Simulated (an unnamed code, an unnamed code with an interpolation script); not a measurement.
## Settings in Wannier-interpolated G0W0: Na3P (P6_3/mmc)

Wanted: errors and cost of interpolated bands of Na3P (P6_3/mmc) under coarser or faulty settings.

Main program and level: unnamed code; maximally localised Wannier functions, LDA, plane waves, PAW; PAW set soft_1.

**1. The structure**

Symmetry: P6_3/mmc, No. 194, hexagonal system. The conventional cell has a = 4.980 Å, b = 4.980 Å, c = 8.797 Å, α = 90.00°, β = 90.00°, γ = 120.00°. Nearest to Na lie 3 P at 2.88 Å and 6 Na at 3.23 Å. Nearest to Na lie 4 P at 2.93 to 3.23 Å and 7 Na at 2.94 to 3.23 Å. P has 11 Na at 2.88 to 3.23 Å nearest. Farther neighbours are not listed.

The cell and positions come from the Crystallography Open Database and are kept as given unless a step says otherwise.

**2. Wannier model on 12×12×4**

Localised functions give a small Hamiltonian that interpolates between mesh points at no cost.

Contents of input.yaml:

```yaml
crystal:
  lattice:
    - [4.98, 0.0, 0.0]
    - [-2.49, 4.3128065108, 0.0]
    - [0.0, 0.0, 8.797]
  atoms:
    - { symbol: Na, position: [0.0, 0.0, 0.25] }
    - { symbol: Na, position: [0.0, 0.0, 0.75] }
    - { symbol: Na, position: [0.3333333333, 0.6666666667, 0.583] }
    - { symbol: Na, position: [0.6666666667, 0.3333333333, 0.083] }
    - { symbol: Na, position: [0.3333333333, 0.6666666667, 0.917] }
    - { symbol: Na, position: [0.6666666667, 0.3333333333, 0.417] }
    - { symbol: P, position: [0.3333333333, 0.6666666667, 0.25] }
    - { symbol: P, position: [0.6666666667, 0.3333333333, 0.75] }
kpoints:
  mp_grid: { grid: [6, 6, 2] }
hamiltonian:
  xc: lda
  pseudopotentials: { kind: paw, paw: { folder: soft_1 }, xc_functional: pbe }
scf:
  occupations: { method: fixed }
  n_extra_bands: 100
output:
  wannier:
    kmesh: [12, 12, 4]
    projections: [{ species: Na, l: s, shell: 3 }, { species: P, l: p, shell: 3 }]
    minimise: true
    write_hr: true
    seedname: w
    conv_tol: 1.0e-06
    max_iter: 20000
    stability_check: false
    disentanglement:
      window: [0.5, 12.5]
      frozen_window: [0.5, 4.59]
      conv_tol: 1.0e-08
```

The run is started by

```bash
$ dft run input.yaml --threads 2 --pin off --max-ram 92160MiB --backend cuda --events-out ev --progress --plain --runs-dir out --devices 1 --max-vram 13GiB
```

Numbers of over 12 decimals in the logs are rounded to 6 here.

The program printed:

```text
scf.n_extra_bands = 100 over 32 filled bands (N_el = 64.0): the run solves 132 bands
GPUs: using 1 of 1 available (devices: 1).
Engine: dft, x86_64-unknown-linux-gnu
Pseudopotentials: kind: paw
Pseudopotential: Na, paw, valence charge 9, recommended cutoff 420 eV (normal), soft_1/Na.paw
Pseudopotential: P, paw, valence charge 5, recommended cutoff 420 eV (normal), soft_1/P.paw
Functional definition: SPW92
  exchange = slater_x
  correlation = pw_c
device memory: the entry about to start is reckoned to put 3.4 GiB on a device that reports 28.7 GiB free (of which the cap on the GPU budget leaves the run 13.0 GiB)
GPU FFT provider: cuFFT
GPU libraries: cuBLAS 13.8.2, cuFFT 12.4.0, cuSOLVER 12.3.4
Crystal: 8 atoms, lattice volume = 188.940 Å³
Basis set: ecut = 420 eV, 3695 PW (Γ)
Bands: 132, of which v1, the nominal top of the filled ones, is band 32 counted from 1 (31 counted from 0)
Symmetry: 24 space group operations
Space group: P63/mmc (ITA 194), of the structure as read, at distance tolerance 5.7e-5 Å
k-points: 14 of 72
Non-local potential: Na, projectors of the file, l = 0: 3, l = 1: 2, l = 2: 1
Non-local potential: P, projectors of the file, l = 0: 2, l = 1: 2, l = 2: 1
PAW form: soft (Blöchl's): semilocal exchange-correlation on the pseudo side does not see the compensation charge
PAW frozen core: Na, regenerated for the run's functional, and the local potential with it (the file was generated under x = pbe(κ = 0.804, μ = 0.219515), c = pbe(β = 0.066725))
PAW frozen core: P, regenerated for the run's functional, and the local potential with it (the file was generated under x = pbe(κ = 0.804, μ = 0.219515), c = pbe(β = 0.066725))
PAW one-centre angular grid: Na, 110 points (default); XC on 64 Gauss nodes
PAW one-centre angular grid: P, 110 points (default); XC on 64 Gauss nodes
Initial density: superposition of atomic densities (chi_scale 0.1, normalization cell, long waves kept (reshape's long-wave potential 0.00 eV rms))
Initial wavefunctions: pseudopotential atomic-orbital guess
GPU buffer pool allocated for 77760 grid points (all kernels)
GPU transforms: local potential and band sums: pruned to the plane-wave sphere, on 36×36×60
Functional: x = slater, c = lda
SCF iter   1: F=—  HF=-10254.810265 eV  |F-HF|=—  |Δ(HF+E_count)|=         —  Δρ=1.85e-2  dr2=1.30e0  ethr=3.10e-3  ⟨swp⟩=5.1  Hψ=6257  notcnv=0  defer=1348
preconditioner: auto → Resta (q_TF=auto, 2.278 Å⁻¹)  ε∞=1.2  [insulator: Δε(μ)=0.730 eV  Ē_g=22.528 eV  n_scr=36 (ndim 8)  ℏωp=10.8 eV  f_vac=0.000  ε∞_Penn≈1.2]
SCF iter   2: F=—  HF=-10254.509301 eV  |F-HF|=—  |Δ(HF+E_count)|=   3.01e-1  Δρ=9.27e-3  dr2=1.91e-1  ethr=2.03e-3  ⟨swp⟩=1.0  Hψ=2128  notcnv=0  defer=1326
SCF iter   3: F=—  HF=-10254.476570 eV  |F-HF|=—  |Δ(HF+E_count)|=   3.27e-2  Δρ=3.35e-3  dr2=4.44e-2  ethr=2.98e-4  ⟨swp⟩=2.0  Hψ=678  notcnv=0  defer=1372
SCF iter   4: F=—  HF=-10254.470265 eV  |F-HF|=—  |Δ(HF+E_count)|=   6.30e-3  Δρ=4.82e-4  dr2=3.97e-4  ethr=6.93e-5  ⟨swp⟩=2.0  Hψ=644  notcnv=0  defer=1372
SCF iter   5: F=—  HF=-10254.470128 eV  |F-HF|=—  |Δ(HF+E_count)|=   1.37e-4  Δρ=1.15e-4  dr2=2.15e-5  ethr=6.20e-7  ⟨swp⟩=2.9  Hψ=1000  notcnv=0  defer=1366
SCF iter   6: F=—  HF=-10254.470213 eV  |F-HF|=—  |Δ(HF+E_count)|=   8.51e-5  Δρ=1.24e-5  dr2=5.17e-7  ethr=3.35e-8  ⟨swp⟩=1.4  Hψ=1590  notcnv=0  defer=1346
SCF iter   7: F=-10254.470213 eV  HF=-10254.470213 eV  |F-HF|=8.23e-9  |Δ(HF+E_count)|=   3.75e-8  Δρ=1.97e-6  dr2=1.25e-8  ethr=1.56e-10  ⟨swp⟩=10.5  Hψ=13053  notcnv=0
SCF 1 converged in 7 iterations: F = -10254.470213 eV  dr2 = 1.25e-8
[...]
device memory: the entry about to start is reckoned to put 4.0 GiB (of the 4.1 GiB reckoned in all, the device holds 0.1 GiB already) on a device that reports 28.3 GiB free (of which the cap on the GPU budget leaves the run 12.9 GiB)
NSCF: frozen V_eff on 14 k-points
[...]
device memory: the entry about to start is reckoned to put 3.3 GiB on a device that reports 28.5 GiB free (of which the cap on the GPU budget leaves the run 13.0 GiB)
NSCF: frozen V_eff on 61 k-points
the Wannier pass solved 61 of the 576 points of its mesh, and has the states at the others by symmetry: states obtained by the crystal's operations at points that were solved too leave a residual of 4.51e-13 eV (read by the count's bands and the next), within 6.67e-6 eV
SCF converged after 7 iterations
Free energy (F): -10254.470213 eV
Harris-Foulkes:  -10254.470213 eV  (|F-HF|=8.23e-9)
Internal energy: -10254.470213 eV  (E = F + TS)
E sigma→0 (E₀):  -10254.470213 eV
Fermi energy:    2.859193 eV
--- Per-component energies (eV) ---
  E_band       = -1325.930560
  E_kinetic    = 813.346197
  E_local      = -9084.716557  (includes V_loc(G=0)·N_el)
  E_nonlocal   = 1741.238622
  E_hartree    = 3108.857433
  E_xc         = -359.786725
  E_vxc        = -402.959686  (∫ρ·V_xc dr)
  E_paw        = -2706.485654  (= ΣΔE_a)
  E_vpaw       = -610.554667  (= ΣTr[D̂ρ^β])
  E_aug_tail   = 0.000112  (compensation charges beyond the density's cutoff)
  E_ewald      = -3768.003683
  E_core_change = 1.080044  (= ΣΔE_core)
  E_smearing   = -0.000000  (= −TS)
  E_closure    = -0.000000  (closes the sum)
  Σ components = -10254.470213   (vs F -10254.470213, Δ=0.00e0)
--- Band table (eV; the first three rows and the last of 14) ---
  k-point 0: bands = [... 28 lower, 2.7299, 2.7299, 2.8592, 2.8592, 3.1911, 5.1436, 6.9705, 7.3696, ... 96 higher]
  k-point 1: bands = [... 28 lower, 2.7938, 2.7938, 2.7938, 2.7938, 4.6661, 4.6661, 6.8728, 6.8728, ... 96 higher]
  k-point 2: bands = [... 28 lower, 2.1584, 2.5857, 2.6842, 2.8096, 4.1497, 5.8010, 6.3531, 6.8723, ... 96 higher]
  k-point 13: bands = [... 28 lower, 1.4292, 1.4292, 2.4751, 2.4751, 5.5289, 5.5289, 5.7596, 5.7596, ... 96 higher]
Wannier search: line search 1 of at most 20000: gauge-dependent spread (as the search counts it) 6.3174674 Å², largest recent change 1.5e0 Å² against conv_tol 1.0e-6 Å², 0 stops escaped
```

Elapsed: 37 s, on 1 × NVIDIA H100 80GB HBM3 (shared by 6 runs) with 2 threads of AMD EPYC 7R13 (Zen 3), shared host; peak memory 2.3 GiB.

Numbers from this step:

- gauge-invariant spread: 47.75 Å²
- diagonal spread: 0.3191 Å²
- off-diagonal spread: 4.208 Å²
- total spread: 52.28 Å²
- least projectability: 0.1136
- localisation steps: 43
- disentanglement steps: 801
- r.m.s. interpolation error: 0.001528 eV
- r.m.s. error near the gap: 0.001494 eV

Near the gap the model misses directly solved bands by 1.5 meV r.m.s. and by 13 meV at most in the window tested. This tests the starting bands, not the corrections carried with them.

**3. Wannier model on 6×6×2**

Changes to input.yaml since step 2:

```diff
@@ -24,3 +24,3 @@
   wannier:
-    kmesh: [12, 12, 4]
+    kmesh: [6, 6, 2]
     projections: [{ species: Na, l: s, shell: 3 }, { species: P, l: p, shell: 3 }]
```

The program printed:

```text
[...]
GPUs: using 1 of 1 available (devices: 1).
[...]
GPU FFT provider: cuFFT
GPU libraries: cuBLAS 13.8.2, cuFFT 12.4.0, cuSOLVER 12.3.4
Crystal: 8 atoms, lattice volume = 188.940 Å³
Basis set: ecut = 420 eV, 3695 PW (Γ)
Bands: 132, of which v1, the nominal top of the filled ones, is band 32 counted from 1 (31 counted from 0)
Symmetry: 24 space group operations
[...]
k-points: 14 of 72
[...]
GPU buffer pool allocated for 77760 grid points (all kernels)
[...]
SCF iter   1: F=—  HF=-10254.810265 eV  |F-HF|=—  |Δ(HF+E_count)|=         —  Δρ=1.85e-2  dr2=1.30e0  ethr=3.10e-3  ⟨swp⟩=5.1  Hψ=6257  notcnv=0  defer=1348
[...]
SCF iter   7: F=-10254.470213 eV  HF=-10254.470213 eV  |F-HF|=8.23e-9  |Δ(HF+E_count)|=   3.75e-8  Δρ=1.97e-6  dr2=1.25e-8  ethr=1.56e-10  ⟨swp⟩=10.5  Hψ=13053  notcnv=0
SCF 1 converged in 7 iterations: F = -10254.470213 eV  dr2 = 1.25e-8
[...]
NSCF: frozen V_eff on 14 k-points
[...]
SCF converged after 7 iterations
Free energy (F): -10254.470213 eV
[...]
Internal energy: -10254.470213 eV  (E = F + TS)
E sigma→0 (E₀):  -10254.470213 eV
Fermi energy:    2.859193 eV
[...]
--- Band table (eV; the first three rows and the last of 14) ---
  k-point 0: bands = [... 28 lower, 2.7299, 2.7299, 2.8592, 2.8592, 3.1911, 5.1436, 6.9705, 7.3696, ... 96 higher]
  k-point 1: bands = [... 28 lower, 2.7938, 2.7938, 2.7938, 2.7938, 4.6661, 4.6661, 6.8728, 6.8728, ... 96 higher]
  k-point 2: bands = [... 28 lower, 2.1584, 2.5857, 2.6842, 2.8096, 4.1497, 5.8010, 6.3531, 6.8723, ... 96 higher]
  k-point 13: bands = [... 28 lower, 1.4292, 1.4292, 2.4751, 2.4751, 5.5289, 5.5289, 5.7596, 5.7596, ... 96 higher]
[...]
WARN: <dir> 8 periodic images of 8 elements of H(R) lie 4.88e-4 to 1.95e-3 Å beyond their element's nearest image, near the 9.77e-4 Å window within which an element is shared among its images; whether they share it moves the interpolated H(k) by 1.3e-3 eV (Frobenius norm, root mean square over the Brillouin zone); at the model's own mesh points H(k) does not change
```

Wall time 21 s (1 × NVIDIA H100 80GB HBM3 (shared by 6 runs) with 2 threads); peak memory 1.1 GiB; 23 s of CPU time.

Numbers from this step:

- gauge-invariant spread: 34.00 Å²
- diagonal spread: 0.04196 Å²
- off-diagonal spread: 1.261 Å²
- total spread: 35.30 Å²
- least projectability: 9.01e-6
- localisation steps: 1054
- disentanglement steps: 1493
- r.m.s. interpolation error: 0.01784 eV
- r.m.s. error near the gap: 0.01852 eV

Near the gap the model misses directly solved bands by 18.5 meV r.m.s. and by 256 meV at most in the window tested. This tests the starting bands, not the corrections carried with them.

Frozen up to 1.73 eV; above it the model need not follow the bands. The electronic bands at the labelled points (eV, zero at the valence-band top; v1 is the highest filled band, c1 the lowest empty one):

| point | v4 | v3 | v2 | v1 | c1 | c2 | c3 | c4 |
| --- | --- | --- | --- | --- | --- | --- | --- | --- |
| Γ | -0.13 | -0.13 | 0.00 | 0.00 | 0.33 | 2.87 | 4.41 | 4.75 |
| halfway | -1.11 | -0.39 | -0.22 | -0.11 | 1.88 | 3.60 | 3.96 | 4.30 |
| M | -1.13 | -0.60 | -0.58 | -0.24 | 2.82 | 3.14 | 3.25 | 4.74 |
| halfway | -1.04 | -1.00 | -0.63 | -0.62 | 2.44 | 3.58 | 3.62 | 4.55 |
| K | -1.47 | -1.03 | -0.78 | -0.78 | 1.97 | 3.98 | 4.14 | 4.17 |
| halfway | -1.25 | -0.54 | -0.32 | -0.25 | 2.22 | 3.14 | 4.02 | 4.39 |
| Γ | -0.13 | -0.13 | 0.00 | 0.00 | 0.33 | 2.87 | 4.41 | 4.75 |
| halfway | -0.11 | -0.11 | -0.02 | -0.02 | 1.17 | 2.73 | 4.32 | 4.60 |
| A | -0.07 | -0.07 | -0.07 | -0.07 | 2.15 | 2.15 | 4.34 | 4.34 |
| halfway | -0.69 | -0.69 | -0.26 | -0.26 | 2.70 | 2.70 | 4.19 | 4.19 |
| L | -0.58 | -0.58 | -0.42 | -0.42 | 2.19 | 2.19 | 4.72 | 4.72 |
| halfway | -0.95 | -0.95 | -0.43 | -0.43 | 2.57 | 2.57 | 4.41 | 4.41 |
| H | -1.43 | -1.43 | -0.38 | -0.38 | 2.88 | 2.88 | 4.16 | 4.17 |
| halfway | -0.69 | -0.69 | -0.44 | -0.44 | 2.59 | 3.04 | 3.99 | 4.34 |
| A | -0.07 | -0.07 | -0.07 | -0.07 | 2.15 | 2.15 | 4.34 | 4.34 |
| jump to L | -0.58 | -0.58 | -0.42 | -0.42 | 2.19 | 2.19 | 4.72 | 4.72 |
| halfway | -0.95 | -0.54 | -0.48 | -0.30 | 2.19 | 2.82 | 4.06 | 4.76 |
| M | -1.13 | -0.60 | -0.58 | -0.24 | 2.82 | 3.14 | 3.25 | 4.74 |
| jump to H | -1.43 | -1.43 | -0.38 | -0.38 | 2.88 | 2.88 | 4.16 | 4.17 |
| halfway | -1.60 | -1.17 | -0.57 | -0.56 | 2.25 | 3.54 | 4.18 | 4.19 |
| K | -1.47 | -1.03 | -0.78 | -0.78 | 1.97 | 3.98 | 4.14 | 4.17 |

The same for Kohn-Sham, solved directly:

| point | v4 | v3 | v2 | v1 | c1 | c2 | c3 | c4 |
| --- | --- | --- | --- | --- | --- | --- | --- | --- |
| Γ | -0.13 | -0.13 | 0.00 | 0.00 | 0.33 | 2.28 | 4.11 | 4.51 |
| M | -1.13 | -0.60 | -0.58 | -0.24 | 2.06 | 2.29 | 2.61 | 4.31 |
| K | -1.47 | -1.03 | -0.78 | -0.78 | 1.75 | 3.52 | 4.11 | 4.11 |
| Γ | -0.13 | -0.13 | 0.00 | 0.00 | 0.33 | 2.28 | 4.11 | 4.51 |
| A | -0.07 | -0.07 | -0.07 | -0.07 | 1.81 | 1.81 | 4.01 | 4.01 |
| L | -0.58 | -0.58 | -0.42 | -0.42 | 1.75 | 1.75 | 3.62 | 3.62 |
| H | -1.43 | -1.43 | -0.38 | -0.38 | 2.67 | 2.67 | 2.90 | 2.90 |
| A | -0.07 | -0.07 | -0.07 | -0.07 | 1.81 | 1.81 | 4.01 | 4.01 |
| L | -0.58 | -0.58 | -0.42 | -0.42 | 1.75 | 1.75 | 3.62 | 3.62 |
| M | -1.13 | -0.60 | -0.58 | -0.24 | 2.06 | 2.29 | 2.61 | 4.31 |
| H | -1.43 | -1.43 | -0.38 | -0.38 | 2.67 | 2.67 | 2.90 | 2.90 |
| K | -1.47 | -1.03 | -0.78 | -0.78 | 1.75 | 3.52 | 4.11 | 4.11 |

**4. A faulty Wannier input**

Changes to input.yaml since step 3:

```diff
@@ -33,4 +33,4 @@
     disentanglement:
-      window: [0.5, 12.5]
-      frozen_window: [0.5, 4.59]
+      window: [0.5, 3.19]
+      frozen_window: [0.5, 2.99]
       conv_tol: 1.0e-08
```

The program printed:

```text
scf.n_extra_bands = 100 over 32 filled bands (N_el = 64.0): the run solves 132 bands
GPUs: using 1 of 1 available (devices: 1).
Engine: dft, x86_64-unknown-linux-gnu
Pseudopotentials: kind: paw
Pseudopotential: Na, paw, valence charge 9, recommended cutoff 420 eV (normal), soft_1/Na.paw
Pseudopotential: P, paw, valence charge 5, recommended cutoff 420 eV (normal), soft_1/P.paw
Functional definition: SPW92
  exchange = slater_x
  correlation = pw_c
device memory: the entry about to start is reckoned to put 3.4 GiB on a device that reports 60.7 GiB free (of which the cap on the GPU budget leaves the run 13.0 GiB)
GPU FFT provider: cuFFT
GPU libraries: cuBLAS 13.8.2, cuFFT 12.4.0, cuSOLVER 12.3.4
Crystal: 8 atoms, lattice volume = 188.940 Å³
Basis set: ecut = 420 eV, 3695 PW (Γ)
Bands: 132, of which v1, the nominal top of the filled ones, is band 32 counted from 1 (31 counted from 0)
Symmetry: 24 space group operations
Space group: P63/mmc (ITA 194), of the structure as read, at distance tolerance 5.7e-5 Å
k-points: 14 of 72
Non-local potential: Na, projectors of the file, l = 0: 3, l = 1: 2, l = 2: 1
Non-local potential: P, projectors of the file, l = 0: 2, l = 1: 2, l = 2: 1
PAW form: soft (Blöchl's): semilocal exchange-correlation on the pseudo side does not see the compensation charge
PAW frozen core: Na, regenerated for the run's functional, and the local potential with it (the file was generated under x = pbe(κ = 0.804, μ = 0.219515), c = pbe(β = 0.066725))
[...]
NSCF: frozen V_eff on 14 k-points
[...]
device memory: the entry about to start is reckoned to put 2.8 GiB on a device that reports 58.4 GiB free (of which the cap on the GPU budget leaves the run 13.0 GiB)
NSCF: frozen V_eff on 18 k-points
the Wannier pass solved 18 of the 72 points of its mesh, and has the states at the others by symmetry: states obtained by the crystal's operations at points that were solved too leave a residual of 4.42e-13 eV (read by the count's bands and the next), within 8.33e-6 eV
SCF converged after 7 iterations
Free energy (F): -10254.470213 eV
Harris-Foulkes:  -10254.470213 eV  (|F-HF|=8.23e-9)
Internal energy: -10254.470213 eV  (E = F + TS)
E sigma→0 (E₀):  -10254.470213 eV
Fermi energy:    2.859193 eV
--- Per-component energies (eV) ---
  E_band       = -1325.930560
  E_kinetic    = 813.346197
  E_local      = -9084.716557  (includes V_loc(G=0)·N_el)
  E_nonlocal   = 1741.238622
  E_hartree    = 3108.857433
  E_xc         = -359.786725
  E_vxc        = -402.959686  (∫ρ·V_xc dr)
  E_paw        = -2706.485654  (= ΣΔE_a)
  E_vpaw       = -610.554667  (= ΣTr[D̂ρ^β])
  E_aug_tail   = 0.000112  (compensation charges beyond the density's cutoff)
  E_ewald      = -3768.003683
  E_core_change = 1.080044  (= ΣΔE_core)
  E_smearing   = -0.000000  (= −TS)
  E_closure    = -0.000000  (closes the sum)
  Σ components = -10254.470213   (vs F -10254.470213, Δ=0.00e0)
--- Band table (eV; the first three rows and the last of 14) ---
  k-point 0: bands = [... 28 lower, 2.7299, 2.7299, 2.8592, 2.8592, 3.1911, 5.1436, 6.9705, 7.3696, ... 96 higher]
  k-point 1: bands = [... 28 lower, 2.7938, 2.7938, 2.7938, 2.7938, 4.6661, 4.6661, 6.8728, 6.8728, ... 96 higher]
  k-point 2: bands = [... 28 lower, 2.1584, 2.5857, 2.6842, 2.8096, 4.1497, 5.8010, 6.3531, 6.8723, ... 96 higher]
  k-point 13: bands = [... 28 lower, 1.4292, 1.4292, 2.4751, 2.4751, 5.5289, 5.5289, 5.7596, 5.7596, ... 96 higher]
```

Elapsed: 13 s, on 1 × NVIDIA H100 80GB HBM3 (shared by 6 runs) with 2 threads; peak memory 1.1 GiB.

The self-consistent loop converged; the step after it was not made. The program's words: output.wannier: at mesh point 0 (counted from 0) output.wannier.disentanglement.window holds 6 states for 12 functions, beside 0 of inner shells that are left out. Raise the window's top, and output.wannier.disentanglement.top_band where it is typed. No Wannier file is written

The fault put into this input: an outer window with too few states.

**5. G0W0: 6×6×2 mesh, 788 empty bands, screening to 150 eV, PAW set soft_1 files**

Now the one-shot GW correction: screening in the RPA, then the self-energy of the levels asked for.

This step: G0W0 on LDA, plane waves, PAW; PAW set soft_1.

input.yaml, the sections that differ from step 4:

```yaml
scf:
  occupations: { method: fixed }
gw:
  n_empty_bands: 788
  ecut_chi: 150.0
  qp_bands: [v6, c2]
  screening: { model: contour_deformation }
# crystal, kpoints, hamiltonian: as in step 4
# output: removed
```

The program printed:

```text
GPUs: using 1 of 1 available (devices: 1).
[...]
GPU FFT provider: cuFFT
GPU libraries: cuBLAS 13.8.2, cuFFT 12.4.0, cuSOLVER 12.3.4
Crystal: 8 atoms, lattice volume = 188.940 Å³
Basis set: ecut = 420 eV, 3695 PW (Γ)
Bands: 40, of which v1, the nominal top of the filled ones, is band 32 counted from 1 (31 counted from 0)
Symmetry: 24 space group operations
[...]
k-points: 14 of 72
[...]
13    30      1.4292   -12.8842     2.0864   -10.4474  0.5978     1.0481     1.0788  root ?
    13    31      2.4752   -13.8862     1.6671   -11.8153  0.6319     2.0326     2.0715  root
    13    32      2.4752   -13.8862     1.6671   -11.8153  0.6319     2.0326     2.0715  root
    13    33      5.5290    -4.3110    -3.6402    -8.0382  0.6588     5.6170     5.6159  root
    13    34      5.5290    -4.3110    -3.6402    -8.0382  0.6588     5.6170     5.6159  root
[key lines of the parts left out:]
SCF converged after 8 iterations
Free energy (F): -10254.470213 eV
Fermi energy:    2.859227 eV
```

It took 3.2 min on 1 × NVIDIA H100 80GB HBM3 (shared by 6 runs) with 2 threads; peak memory 2.3 GiB.

The G0W0 gap on the mesh is 0.891 eV.

[end of part 1 of 2]

[Paths, hosts, dates, memory and timing lines, banners, echoed tables and standing remarks are left out of the program output.]

[Logs are printed without paths, hosts, clocks, repeated set-up lines and the standing remarks that a program may print on its own settings, such as how far it seeks lower states.]

[Runs of the session that timed out or met a known fault of the program may be left out.]

[Hosts, paths, dates, database ids (printed as entryN), source tags and the programs' standing remarks are cut or masked in the printed files.]
